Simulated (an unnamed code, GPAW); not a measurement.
**Polarisability and absorbance of two-dimensional CdF2 (model structure)**

Wanted: the polarisability per area and the absorbance of a CdF2 (model structure) sheet. The cell was made here by substitution or stacking, whether or not such a phase is known. The cell is first relaxed with the unnamed code.

Main program and level: GPAW 26.7.0; DFT, LDA, plane-wave PAW (GPAW data sets), scalar-relativistic, RPA, optical limit.

### 1. Starting point

The cell holds 3 atoms: 1 Cd and 2 F. Cell: a = 3.157 Å, b = 3.155 Å, c = 28.128 Å, α = 90.0°, β = 90.0°, γ = 89.9°. All Cl replaced by F in a single layer of CdCl2. Vacuum lies along c. The height across the vacuum is the one that the program set for its solve, not the one typed.

### 2. Relaxation

Spectra hang on bond lengths, so the cell is first brought to its minimum.

This step: DFT, LDA, plane-wave PAW, default files, scalar-relativistic, relaxation (unnamed code).

File input.yaml:

```yaml
crystal:
  lattice:
    - [3.15743456, 0.0, 0.0]
    - [0.00502785, 3.15497897, 0.0]
    - [0.0, 0.0, 18.82076046]
  atoms:
    - { symbol: Cd, position: [0.00858746, 0.49800599, 0.50009281] }
    - { symbol: F, position: [0.0, 0.0, 0.44250487] }
    - { symbol: F, position: [0.50758646, 0.51474692, 0.55749513] }
  periodic: [true, true, false]
kpoints:
  mp_grid: { grid: [7, 7, 1] }
scf:
  occupations: { method: fermi_dirac, width: 0.05 }
hamiltonian:
  xc: lda
output:
  forces: true
  stress: true
  write_density: true
  write_potential: true
  elf: true
  volumetric_format: npy
relax:
  f_tol: 0.02
  max_steps: 50
  cell: {}
```

On the command line:

```sh
$ dft run input.yaml --threads 1 --pin off --max-ram 4096MiB --backend cpu --events-out ev --progress --plain --runs-dir out
```

Numbers of over 12 decimals in the logs are rounded to 6 here.

Log:

```text
Warning: crystal.periodic: the lattice vector that does not repeat stood 0.000° off the slab's normal, 18.821 Å along it as the deck builds it. The run solves the slab on a vector along the normal, 28.128 Å long, with every atom where it was (on the deck's vector they left 16.66 Å outside them, and the widest stretch free of ions among them is 1.08 Å). A fractional position that the run reports is one of the run's ce [...]
crystal.periodic: the lattice vector that does not repeat stood 0.000° off the slab's normal, 18.821 Å along it as the deck builds it. The run solves the slab on a vector along the normal, 28.128 Å long, with every atom where it was (on the deck's vector they left 16.66 Å outside them, and the widest stretch free of ions among them is 1.08 Å). A fractional position that the run reports is one of the run's cell, which [...]
Engine: dft, aarch64-unknown-linux-gnu
Pseudopotentials: kind: paw
Pseudopotential: Cd, paw, valence charge 20, recommended cutoff 420 eV (normal), Cd.paw
Pseudopotential: F, paw, valence charge 7, recommended cutoff 420 eV (normal), F.paw
Functional definition: SPW92
  exchange = slater_x
  correlation = pw_c
Crystal: 3 atoms, lattice volume = 280.205 Å³
Basis set: ecut = 420 eV, 5519 PW (Γ)
Bands: 21, of which v1, the nominal top of the filled ones, is band 17 counted from 1 (16 counted from 0)
Symmetry: 1 space group operations
Space group: P1 (ITA 1), of the structure as read, at distance tolerance 6.5e-5 Å
k-points: 25 of 49 (time reversal used)
Non-local potential: Cd, projectors of the file, l = 0: 3, l = 1: 2, l = 2: 2, l = 3: 1
Non-local potential: F, projectors of the file, l = 0: 2, l = 1: 2, l = 2: 1
PAW form: soft (Blöchl's): semilocal exchange-correlation on the pseudo side does not see the compensation charge
PAW frozen core: Cd, regenerated for the run's functional, and the local potential with it (the file was generated under x = pbe(κ = 0.804, μ = 0.219515), c = pbe(β = 0.066725))
PAW frozen core: F, regenerated for the run's functional, and the local potential with it (the file was generated under x = pbe(κ = 0.804, μ = 0.219515), c = pbe(β = 0.066725))
PAW one-centre angular grid: Cd, 590 points (default); XC on 64 Gauss nodes
PAW one-centre angular grid: F, 110 points (default); XC on 64 Gauss nodes
Initial density: superposition of atomic densities (neutral atoms: chi_scale 0, normalization atom), corrected by the library's trained network
Initial wavefunctions: pseudopotential atomic-orbital guess
Functional: x = slater, c = lda
SCF iter   1: F=—  HF=-9703.931103 eV  |F-HF|=—  |Δ(HF+E_count)|=         —  Δρ=5.96e-3  dr2=6.98e-2  ethr=1.77e-3  ⟨swp⟩=11.5  Hψ=3824  notcnv=0
preconditioner: auto → none  [insulator: Δε(μ)=3.175 eV  Ē_g=15.259 eV  σ=0.050 eV  W_gap=1.00  n_scr=16 (ndim 8)  ℏωp=11.3 eV  f_vac=0.834  D(μ)=0.00/eV (n_scr^D=0)  ε∞_Penn≈1.5]
SCF iter   2: F=—  HF=-9703.911303 eV  |F-HF|=—  |Δ(HF+E_count)|=   1.98e-2  Δρ=2.65e-3  dr2=8.86e-3  ethr=2.05e-4  ⟨swp⟩=3.6  Hψ=1447  notcnv=0
SCF iter   3: F=—  HF=-9703.908748 eV  |F-HF|=—  |Δ(HF+E_count)|=   2.55e-3  Δρ=7.02e-4  dr2=7.60e-4  ethr=2.61e-5  ⟨swp⟩=2.7  Hψ=1077  notcnv=0
SCF iter   4: F=—  HF=-9703.908803 eV  |F-HF|=—  |Δ(HF+E_count)|=   5.53e-5  Δρ=2.83e-4  dr2=8.50e-5  ethr=2.23e-6  ⟨swp⟩=3.3  Hψ=1115  notcnv=0
SCF iter   5: F=—  HF=-9703.909011 eV  |F-HF|=—  |Δ(HF+E_count)|=   2.08e-4  Δρ=2.39e-5  dr2=1.04e-6  ethr=2.50e-7  ⟨swp⟩=4.0  Hψ=1254  notcnv=0
SCF iter   6: F=—  HF=-9703.909018 eV  |F-HF|=—  |Δ(HF+E_count)|=   7.48e-6  Δρ=1.57e-5  dr2=6.01e-7  ethr=2.94e-10  ⟨swp⟩=14.4  Hψ=5035  notcnv=0
SCF iter   7: F=-9703.909019 eV  HF=-9703.909019 eV  |F-HF|=1.38e-7  |Δ(HF+E_count)|=   2.19e-7  Δρ=4.40e-6  dr2=2.96e-8  ethr=2.94e-10  ⟨swp⟩=10.0  Hψ=4591  notcnv=0
SCF 1 converged in 7 iterations: F = -9703.909019 eV  dr2 = 2.96e-8
  greatest PAW one-centre occupation: 1.000 electrons in one spin orbital (limit 2), on the Cd atom at site 0 (counted from 0), in its partial waves of l = 1
relax step   1: F+E_penalty+E_count = -9703.90901874 eV  Δ(F+E_penalty+E_count) = +0.000e0 eV  max|allowed force component| = 3.534e0 eV/Å  Δτ_max = 0.0000 Å  P = +16.191 N/m  Ω = 280.205 Å³  fix = [c, alpha, beta]  reactions: c +0.000 N/m; alpha +0.000, beta +0.000 N/m/rad  (7 SCF iters, dr2 threshold 1.00e-7 eV, accepted)
Crystal: 3 atoms, lattice volume = 308.076 Å³
Basis set: ecut = 420 eV, 6083 PW (Γ)
Initial density: handed on by an earlier stage of this run
Initial wavefunctions: those handed on with the density
iter 1 solved again at ethr=3.19e-4 eV; its pass at ethr=3.10e-3 eV (dr2=1.08e-1 eV) is discarded
SCF iter   1: F=—  HF=-9704.846526 eV  |F-HF|=—  |Δ(HF+E_count)|=         —  Δρ=7.84e-3  dr2=1.08e-1  ethr=3.19e-4  ⟨swp⟩=1.9  Hψ=3947  notcnv=0
preconditioner: auto → none  [insulator: Δε(μ)=3.356 eV  Ē_g=14.593 eV  σ=0.050 eV  W_gap=1.00  n_scr=16 (ndim 8)  ℏωp=10.8 eV  f_vac=0.835  D(μ)=0.00/eV (n_scr^D=0)  ε∞_Penn≈1.5]
SCF iter   2: F=—  HF=-9704.818066 eV  |F-HF|=—  |Δ(HF+E_count)|=   2.85e-2  Δρ=3.52e-3  dr2=2.42e-2  ethr=3.17e-4  ⟨swp⟩=3.7  Hψ=1207  notcnv=0
SCF iter   3: F=—  HF=-9704.811650 eV  |F-HF|=—  |Δ(HF+E_count)|=   6.42e-3  Δρ=1.22e-3  dr2=1.52e-3  ethr=7.11e-5  ⟨swp⟩=2.9  Hψ=1054  notcnv=0
SCF iter   4: F=—  HF=-9704.811471 eV  |F-HF|=—  |Δ(HF+E_count)|=   1.78e-4  Δρ=4.21e-4  dr2=1.48e-4  ethr=4.48e-6  ⟨swp⟩=3.4  Hψ=1228  notcnv=0
SCF iter   5: F=—  HF=-9704.811603 eV  |F-HF|=—  |Δ(HF+E_count)|=   1.31e-4  Δρ=1.20e-4  dr2=1.08e-5  ethr=4.35e-7  ⟨swp⟩=2.9  Hψ=934  notcnv=0
SCF iter   6: F=—  HF=-9704.811609 eV  |F-HF|=—  |Δ(HF+E_count)|=   6.61e-6  Δρ=1.86e-5  dr2=8.45e-7  ethr=3.16e-8  ⟨swp⟩=2.8  Hψ=1011  notcnv=0
SCF iter   7: F=-9704.811609 eV  HF=-9704.811609 eV  |F-HF|=1.98e-7  |Δ(HF+E_count)|=   6.00e-8  Δρ=9.63e-6  dr2=2.31e-7  ethr=8.82e-10  ⟨swp⟩=13.4  Hψ=4670  notcnv=0
SCF 2 converged in 7 iterations: F = -9704.811609 eV  dr2 = 2.31e-7
  greatest PAW one-centre occupation: 1.000 electrons in one spin orbital (limit 2), on the Cd atom at site 0 (counted from 0), in its partial waves of l = 0
relax step   2: F+E_penalty+E_count = -9704.81160910 eV  Δ(F+E_penalty+E_count) = -9.026e-1 eV  max|allowed force component| = 8.935e-1 eV/Å  Δτ_max = 0.0748 Å  P = +4.546 N/m  Ω = 308.076 Å³  energy of the carried Pulay correction = -2.062e-2 eV  fix = [c, alpha, beta]  reactions: c +0.000 N/m; alpha -0.000, beta +0.000 N/m/rad  (7 SCF iters, dr2 threshold 3.00e-7 eV, accepted)
Crystal: 3 atoms, lattice volume = 335.997 Å³
Basis set: ecut = 420 eV, 6539 PW (Γ)
[...]
relax step  26: F+E_penalty+E_count = -9705.79581707 eV  Δ(F+E_penalty+E_count) = +1.225e-5 eV  max|allowed force component| = 1.094e-4 eV/Å  Δτ_max = 0.0001 Å  P = +0.001 N/m  Ω = 281.477 Å³  energy of the carried Pulay correction = -1.260e-2 eV  fix = [c, alpha, beta]  reactions: c +0.000 N/m; alpha -0.000, beta +0.000 N/m/rad  (5 SCF iters, accepted)
relax step  27: F+E_penalty+E_count = -9705.83845326 eV  Δ(F+E_penalty+E_count) = -4.264e-2 eV  max|allowed force component| = 1.985e-3 eV/Å  Δτ_max = 0.0000 Å  P = +0.745 N/m  Ω = 281.477 Å³  fix = [c, alpha, beta]  reactions: c +0.000 N/m; alpha -0.000, beta +0.000 N/m/rad  stress off target by 1.40e0 N/m on what of the cell is left free  SCF on the basis re-selected at this cell (its energy is not comparable with the rows above)  (8 SCF iters)
relax step  28: F+E_penalty+E_count = -9705.84664547 eV  Δ(F+E_penalty+E_count) = -8.192e-3 eV  max|allowed force component| = 3.978e-3 eV/Å  Δτ_max = 0.0186 Å  P = +0.296 N/m  Ω = 285.254 Å³  energy of the carried Pulay correction = -2.950e-3 eV  fix = [c, alpha, beta]  reactions: c -0.000 N/m; alpha -0.000, beta +0.000 N/m/rad  (6 SCF iters, dr2 threshold 3.00e-7 eV, accepted)
relax step  29: F+E_penalty+E_count = -9705.84647612 eV  Δ(F+E_penalty+E_count) = +1.693e-4 eV  max|allowed force component| = 3.368e-3 eV/Å  Δτ_max = 0.0138 Å  P = -0.005 N/m  Ω = 287.867 Å³  energy of the carried Pulay correction = -5.183e-3 eV  fix = [c, alpha, beta]  reactions: c +0.000 N/m; alpha +0.000, beta -0.000 N/m/rad  (6 SCF iters, dr2 threshold 3.00e-7 eV, accepted)
relax step  30: F+E_penalty+E_count = -9705.85313092 eV  Δ(F+E_penalty+E_count) = -6.655e-3 eV  max|allowed force component| = 4.152e-3 eV/Å  Δτ_max = 0.0000 Å  P = +0.053 N/m  Ω = 287.867 Å³  fix = [c, alpha, beta]  reactions: c -0.000 N/m; alpha -0.000, beta +0.000 N/m/rad  stress off target by 1.46e-1 N/m on what of the cell is left free  SCF on the basis re-selected at this cell (its energy is not comparable with the rows above)  (8 SCF iters)
relax step  31: F+E_penalty+E_count = -9705.85300760 eV  Δ(F+E_penalty+E_count) = +1.233e-4 eV  max|allowed force component| = 4.526e-3 eV/Å  Δτ_max = 0.0020 Å  P = +0.000 N/m  Ω = 288.245 Å³  energy of the carried Pulay correction = -2.754e-4 eV  fix = [c, alpha, beta]  reactions: c -0.000 N/m; alpha -0.000, beta +0.000 N/m/rad  (5 SCF iters, dr2 threshold 3.61e-8 eV, accepted)
iter 1 solved again at ethr=2.35e-6 eV; its pass at ethr=3.10e-3 eV (dr2=8.00e-4 eV) is discarded
SCF iter   1: F=—  HF=-9705.853160 eV  |F-HF|=—  |Δ(HF+E_count)|=         —  Δρ=1.25e-5  dr2=6.47e-8  ethr=2.35e-6  ⟨swp⟩=4.7  Hψ=5313  notcnv=0
eigensolver tolerance schedule: the retry pair's looser diagonalisation over-reported the residual by 12362.17 of it (diagonalisation noise at an unbounded share of the residual, at the tolerance the schedule requests for it); recorded, not acted on — ethr = c·dr2/N_el stays at c = 1.0e-1
preconditioner: auto → none  [insulator: Δε(μ)=3.800 eV  Ē_g=14.856 eV  σ=0.050 eV  W_gap=1.00  n_scr=16 (ndim 8)  ℏωp=11.2 eV  f_vac=0.838  D(μ)=0.00/eV (n_scr^D=0)  ε∞_Penn≈1.6]
SCF iter   2: F=—  HF=-9705.853187 eV  |F-HF|=—  |Δ(HF+E_count)|=   2.76e-5  Δρ=5.88e-6  dr2=1.72e-8  ethr=1.90e-10  ⟨swp⟩=5.1  Hψ=1831  notcnv=0
SCF iter   3: F=—  HF=-9705.853199 eV  |F-HF|=—  |Δ(HF+E_count)|=   1.23e-5  Δρ=2.85e-6  dr2=6.18e-9  ethr=5.06e-11  ⟨swp⟩=3.2  Hψ=933  notcnv=0
SCF iter   4: F=—  HF=-9705.853204 eV  |F-HF|=—  |Δ(HF+E_count)|=   4.71e-6  Δρ=7.53e-7  dr2=1.31e-9  ethr=1.82e-11  ⟨swp⟩=2.8  Hψ=942  notcnv=0
SCF iter   5: F=—  HF=-9705.853204 eV  |F-HF|=—  |Δ(HF+E_count)|=   8.52e-8  Δρ=2.37e-7  dr2=5.29e-11  ethr=3.84e-12  ⟨swp⟩=3.5  Hψ=1009  notcnv=0
SCF iter   6: F=-9705.853204 eV  HF=-9705.853204 eV  |F-HF|=1.05e-8  |Δ(HF+E_count)|=   2.36e-8  Δρ=1.04e-7  dr2=5.16e-12  ethr=1.00e-12  ⟨swp⟩=14.2  Hψ=3848  notcnv=0
SCF 32 converged in 6 iterations: F = -9705.853204 eV  dr2 = 5.16e-12
relax step  32: F+E_penalty+E_count = -9705.85320431 eV  Δ(F+E_penalty+E_count) = -1.967e-4 eV  max|allowed force component| = 4.629e-3 eV/Å  Δτ_max = 0.0000 Å  P = +0.002 N/m  Ω = 288.245 Å³  fix = [c, alpha, beta]  reactions: c +0.000 N/m; alpha -0.000, beta +0.000 N/m/rad  stress off target by 2.77e-2 N/m on what of the cell is left free  SCF on the basis re-selected at this cell (its energy is not comparable with the rows above)  (6 SCF iters)
basis re-selected at this cell: Δ(F+E_penalty+E_count) = -1.967e-4 eV, ΔP = +0.002 N/m vs the last step (what re-selecting the basis moved, of the pressure what is left beyond the Pulay correction that the steps carried, after the strain that the cell walked since its last selection, with what the two solves' SCF thresholds leave and, on support functions, any second-order correction that the steps lacked; it is no m [...]
WARN: The output density's exchange-correlation potential varies sharply where the density is thin. Do not read a vacuum level from v_tot or v_xc, or from such a field of the output density. On a cell that repeats whose density bears no net charge and no dipole along the vacuum's axis use v_es (v_loc + v_h of the components); under efield.dipole_correction with no amplitude use v_es + v_field, which holds any externa [...]
SCF converged after 6 iterations
Free energy (F): -9705.853204 eV
Harris-Foulkes:  -9705.853204 eV  (|F-HF|=1.05e-8)
Internal energy: -9705.853204 eV  (E = F + TS)
E sigma→0 (E₀):  -9705.853204 eV
Fermi energy:    -6.932662 eV
--- Per-component energies (eV) ---
  E_band       = -1002.419531
  E_kinetic    = 915.372913
  E_local      = -67048.252800  (includes V_loc(G=0)·N_el)
  E_nonlocal   = 195.930043
  E_hartree    = 33017.882964
  E_xc         = -329.694680
  E_vxc        = -420.967885  (∫ρ·V_xc dr)
  E_paw        = -4325.414416  (= ΣΔE_a)
  E_vpaw       = -680.271859  (= ΣTr[D̂ρ^β])
  E_aug_tail   = 0.004022  (compensation charges beyond the density's cutoff)
  E_ewald      = 27867.325677
  E_core_change = 0.993072  (= ΣΔE_core)
  E_smearing   = -0.000000  (= −TS)
  E_closure    = 0.000000  (closes the sum)
  Σ components = -9705.853204   (vs F -9705.853204, Δ=0.00e0)
--- Forces (eV/Å), atoms counted from 1 ---
  atom   1  Cd    -0.00171067     0.00026998    -0.00079637
  atom   2  F     -0.00289183    -0.00464149    -0.00120872
  atom   3  F      0.00456918     0.00433321    -0.00026713
  max |Σ_I F_I| component: 2.27e-3 eV/Å
--- 2D stress c σ (N/m, compression-positive) ---
        0.003309       0.025521       0.000000
        0.025521       0.000985       0.000000
        0.000000       0.000000       0.000000
  P = ½ c Tr σ = 0.0021 N/m
--- Band table (eV; the first three rows and the last of 25) ---
  k-point 0: bands = [... 13 lower, -10.4901, -10.1364, -8.8810, -8.8752, -5.0747, -1.7575 (-1.7574°), -0.0713, 0.1366]
  k-point 1: bands = [... 13 lower, -10.3683, -10.0286, -9.1992, -8.9389, -4.4778, -1.3325 (-1.3325°), 0.2547, 0.4926]
  k-point 2: bands = [... 13 lower, -10.7843, -10.0268, -9.5400, -8.9894, -3.0765, -0.2893 (-0.2893°), 1.1879, 1.5388]
  k-point 24: bands = [... 13 lower, -11.0678, -10.4280, -9.3740, -9.1113, -1.0543, 0.8196, 1.7169, 3.1851]
  ° read free of the cell's end (the report's vacuum.weakly_bound_levels)
--- Relaxed structure (28 steps of the walk, 26 accepted, 4 SCFs on fresh bases) ---
  F+E_penalty+E_count = -9705.85320431 eV   max|allowed force component| = 4.629e-3 eV/Å   (the final SCF, on the basis selected at the relaxed cell)
  cell:  # Å, volume = 288.2451 Å³
    - [3.322705, 0.886020, 0]
    - [0.890622, 3.321566, 0]
    - [0, 0, 28.128408]
  atoms:
    - { symbol: Cd, position: [0.172100, 0.337567, 0.334574] }
    - { symbol: F, position: [-0.161198, 0.00441845, 0.299991] }
    - { symbol: F, position: [0.505271, 0.670768, 0.369150] }
```

Elapsed: 6.1 min, on 1 thread of Arm Neoverse V1, shared host; peak memory 0.49 GiB.

With the open boundary the program solves in a cell lengthened to 28.1 Å along the normal; volumes below are of that cell.

The steps of the relaxation (22 of 32):

```csv
step,energy less that of the first step (eV),largest force component (eV/Å),volume (Å³)
1,0.0000,3.5335,280.21
2,-0.9026,0.8935,308.08
4,-1.0062,0.1680,332.57
5,-1.0160,0.1188,331.91
7,-1.0416,0.5135,315.36
8,-1.0774,0.1505,315.28
10,-1.1739,0.3097,296.30
11,-1.2916,0.4252,279.37
13,-1.3682,0.6364,245.49
14,-1.4910,0.2944,261.90
16,-1.6304,0.0733,265.26
17,-1.6446,0.0087,266.58
19,-1.6453,0.0071,265.86
20*,-1.7694,0.0116,265.86
22,-1.8843,0.0412,279.97
23,-1.8865,0.0241,281.56
25,-1.8868,0.0002,281.46
26,-1.8868,0.0001,281.48
28,-1.9376,0.0040,285.25
29,-1.9375,0.0034,287.87
31,-1.9440,0.0045,288.25
32*,-1.9442,0.0046,288.25
```

Relaxation steps marked * repeat the geometry before them on a plane-wave basis chosen anew for their cell, so energy and pressure can jump there. Other such steps can lie between the rows shown. Relaxation steps 7, 13 were tried and not accepted.

```csv
cell as run,before,after,change
a (Å),3.157,3.439,+8.9 %
b (Å),3.155,3.439,+9.0 %
γ (°),89.91,60.06,-33.2 %
```

The atoms that moved most (Å, along periodic axes as changes of fractional coordinates times the final cell, across vacuum about the mean position):

```csv
atom,dx,dy,dz,length
F2,-0.532,-0.128,0.110,0.558
Cd1,0.400,-0.388,-0.001,0.558
F3,0.131,0.516,-0.109,0.544
```

The relaxed structure:

```xyz
3
Lattice="3.3227 0.8860 0.0000 0.8906 3.3216 0.0000 0.0000 0.0000 28.1284" Properties=species:S:1:pos:R:3
Cd    0.8725    1.2737    9.4110
F    -0.5317   -0.1281    8.4383
F     2.2763    2.6757   10.3836
```

The relaxation ends with a largest force component of 0.0046 eV/Å.

[end of part 1 of 2]

[Machine, clock and banner lines and Python warnings are left out of the logs.]

[Logs are printed without paths, hosts, clocks, repeated set-up lines and the standing remarks that a program may print on its own settings, such as how far it seeks lower states.]

[Hosts, paths, dates, database ids (printed as entryN), source tags and the programs' standing remarks are cut or masked in the printed files.]
